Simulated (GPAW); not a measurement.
# Second-order optical response of CdS (Hawleyite)

Aim: the second-order susceptibility of CdS (Hawleyite), which has no centre of inversion.

Method: DFT, revPBE, plane-wave PAW (GPAW data sets), scalar-relativistic, independent-particle second-harmonic generation, in GPAW 26.7.0.

Most raw output is cut from this account.

## Step 1: Set-up

Symmetry: F-43m, No. 216, cubic system. The conventional cell has a = 5.833 Å, b = 5.833 Å, c = 5.833 Å, α = 90.00°, β = 90.00°, γ = 90.00°. Nearest to Cd lie 4 S at 2.53 Å. Nearest to S lie 4 Cd at 2.53 Å. Farther neighbours and most contacts between anions are not listed.

As a file:

```cif
data_structure
_symmetry_space_group_name_H-M 'P 1'
_symmetry_Int_Tables_number 1
_cell_length_a 4.1246
_cell_length_b 4.1246
_cell_length_c 4.1246
_cell_angle_alpha 60.000
_cell_angle_beta 60.000
_cell_angle_gamma 60.000
_cell_volume 49.62
loop_
_atom_site_label
_atom_site_type_symbol
_atom_site_fract_x
_atom_site_fract_y
_atom_site_fract_z
_atom_site_occupancy
Cd1 Cd 0.00000 0.00000 0.00000 1
S2 S 0.75000 0.75000 0.75000 1
```

## Step 2: Ground state

First the ground state: is it a metal or has it a gap?

This step: DFT, revPBE, plane-wave PAW (GPAW data sets), scalar-relativistic, ground state (GPAW 26.7.0).

gs.py

```python
from ase import Atoms
from ase.dft.bandgap import bandgap
from gpaw import GPAW, PW, FermiDirac

atoms = Atoms(['Cd', 'S'],
              cell=[[0.000000000000, 2.916500000000, 2.916500000000],
                    [2.916500000000, 0.000000000000, 2.916500000000],
                    [2.916500000000, 2.916500000000, 0.000000000000]],
              scaled_positions=[[0.000000000000, 0.000000000000, 0.000000000000],
                                [0.750000000000, 0.750000000000, 0.750000000000]],
              pbc=[True, True, True])
atoms.calc = GPAW(mode=PW(500), xc='revPBE', kpts={'size': (7, 7, 7), 'gamma': True},
                  occupations=FermiDirac(0.05), maxiter=150, txt='gs.txt')
print('energy (eV)', atoms.get_potential_energy())
print('Fermi level (eV)', atoms.calc.get_fermi_level())
print('valence electrons', atoms.calc.get_number_of_electrons())
print('gap (eV)', bandgap(atoms.calc, output=None)[0])
print('direct gap (eV)', bandgap(atoms.calc, direct=True, output=None)[0])
atoms.calc.write('gs.gpw')
```

The run is started by

```
$ OMP_NUM_THREADS=1 python gs.py
```

Wall time 6.9 s (1 thread of Intel Xeon Platinum 8488C (Sapphire Rapids), shared host); peak memory 0.15 GiB.

Read-outs, printed or worked out from the files:

```
energy                 : -5.724 eV
Fermi energy           : 4.353 eV
gap on the k-mesh      : 1.264 eV
direct gap on the mesh : 1.264 eV
electrons              : 18
```

There is a gap, 1.26 eV on this mesh (points off the mesh can give less).

## Step 3: Momentum matrix elements

First the matrix elements, on the mesh without point-group folding.

This step: DFT, revPBE, plane-wave PAW (GPAW data sets), scalar-relativistic, bands at fixed density, momentum matrix elements (GPAW 26.7.0).

nlo.py

```python
from ase.dft.bandgap import bandgap
from gpaw import GPAW, FermiDirac
from gpaw.nlopt.matrixel import make_nlodata

calc = GPAW('gs.gpw').fixed_density(kpts={'size': (10, 10, 10), 'gamma': False}, nbands=25, convergence={'bands': 19},
                                    occupations=FermiDirac(0.001), symmetry={'point_group': False, 'time_reversal': True}, txt='nlo.txt')
print('gap (eV)', bandgap(calc, output=None)[0])
print('direct gap (eV)', bandgap(calc, direct=True, output=None)[0])
print('top band over the Fermi level (eV)', min(calc.get_eigenvalues(kpt=k)[18] for k in range(len(calc.get_ibz_k_points()))) - calc.get_fermi_level())
calc.write('nlo.gpw', mode='all')
make_nlodata('nlo.gpw', ni=0, nf=19).write('mml.npz')
```

The run is started by

```
$ OMP_NUM_THREADS=1 python nlo.py
```

The job ended after 3.1 min (1 thread; peak memory 0.59 GiB).

This step gave:

| Item | Value |
| --- | --- |
| direct gap on the mesh | 1.488 eV |

## Step 4: Second-harmonic generation

The second-order response, which needs sums over three bands.

This step: DFT, revPBE, plane-wave PAW (GPAW data sets), scalar-relativistic, independent-particle second-harmonic generation (GPAW 26.7.0).

shg.py

```python
import numpy as np
from gpaw.mpi import world
from gpaw.nlopt.basic import NLOData
from gpaw.nlopt.shg import get_shg

nlodata = NLOData.load('mml.npz', comm=world)
w = np.linspace(0.05, 6, 121)
for pol in ['xyz']:
    x = get_shg(nlodata, freqs=w, eta=0.05, pol=pol, eshift=0.5, gauge='lg', out_name=f'shg_{pol}.npy')
    np.savetxt(f'shg_{pol}.txt', np.c_[w, x[1].real * 1e12, x[1].imag * 1e12], fmt='%.5g', header='eV, Re and Im chi(2) in pm/V')
```

The run is started by

```
$ OMP_NUM_THREADS=1 python shg.py
```

It took 17 s on 1 thread; peak memory 0.1 GiB.

Read-outs, printed or worked out from the files:

```
largest chi(2) component at low energy : 43.25 pm/V
largest chi(2) at a resonance          : 595.6 pm/V
```

The |χ(2)(−2ω;ω,ω)|, xyz by pump photon energy:

```csv
pump photon energy (eV),"|χ(2)(−2ω;ω,ω)|, xyz (pm/V)"
0.2,44.0
0.4,46.6
0.6,52.1
0.8,64.4
1.0,83.7
1.2,104
1.4,65.9
1.6,90.3
1.8,58.5
2.0,99.0
2.2,106
2.4,119
2.6,83.1
2.8,87.4
3.0,86.3
3.2,133
3.4,196
3.6,177
3.8,286
4.0,519
4.2,149
4.4,73.5
4.6,98.9
4.8,40.9
5.0,34.8
5.2,34.5
5.4,62.9
5.6,37.8
5.8,47.5
6.0,116
```

## Step 5: Scissors in SHG of 1.5 eV

A scissors shift moves all empty bands up rigidly, as a cheap stand-in for the quasiparticle correction.

shg.py

```python
import numpy as np
from gpaw.mpi import world
from gpaw.nlopt.basic import NLOData
from gpaw.nlopt.shg import get_shg

nlodata = NLOData.load('mml.npz', comm=world)
w = np.linspace(0.05, 6, 121)
for pol in ['xyz']:
    x = get_shg(nlodata, freqs=w, eta=0.2, pol=pol, eshift=1.5, gauge='lg', out_name=f'shg_{pol}.npy')
    np.savetxt(f'shg_{pol}.txt', np.c_[w, x[1].real * 1e12, x[1].imag * 1e12], fmt='%.5g', header='eV, Re and Im chi(2) in pm/V')
```

The run is started by

```
$ OMP_NUM_THREADS=1 python shg.py
```

Run time: 16 s. Hardware: 1 thread; peak memory 0.1 GiB.

Read-outs, printed or worked out from the files:

| Property | Result |
| --- | --- |
| largest chi(2) component at low energy | 26.35 pm/V |
| largest chi(2) at a resonance | 128.2 pm/V |

The |χ(2)(−2ω;ω,ω)|, xyz by pump photon energy:

```csv
pump photon energy (eV),"|χ(2)(−2ω;ω,ω)|, xyz (pm/V)"
0.25,26.7
0.50,28.0
0.75,30.3
1.00,34.4
1.25,41.4
1.50,49.8
1.75,53.4
2.00,53.6
2.25,58.1
2.50,69.2
2.75,76.6
3.00,72.8
3.25,70.5
3.50,71.5
3.75,97.6
4.00,118
4.25,126
4.50,124
4.75,111
5.00,75.0
5.25,50.5
5.50,38.9
5.75,36.0
6.00,24.3
```

The low-energy χ(2) xyz goes from 43.3 to 26.3 pm/V, at about the same cost with the bands' step included (this step alone took 16 s, against 17 s).

## Step 6: Outcome

```yaml
largest_chi_2_component_at_low_energy_second_harmonic_generation_xyz_scissors_0p5_ev: 43.3 pm/V
largest_chi_2_component_at_low_energy_scissors_in_shg_of_1p5_ev_xyz: 26.3 pm/V
```

What this shows: χ(2) at low energy, read on the largest component that both runs hold, moves in “scissors in SHG of 1.5 eV” (-39 %). The largest component at low energy is 43.3 pm/V with a scissors shift of 0.5 eV; the highest resonance of the components run reaches 596 pm/V on the program's fine grid, a height that hangs on mesh and broadening. Heights and fine structure depend on the k-mesh and the broadening typed. These are independent-particle sums without local fields or excitons; the scissors shift is typed, and χ(2) falls as the gap grows. Besides steps told in other documents, this task had 1 run with a known fault of program or setting; those not told in a step above aren't shown.

[Machine, clock and banner lines and Python warnings are left out of the logs.]

[Logs are printed without paths, hosts, clocks, repeated set-up lines and the standing remarks that a program may print on its own settings, such as how far it seeks lower states.]

[Hosts, paths, dates, database ids (printed as entryN), source tags and the programs' standing remarks are cut or masked in the printed files.]
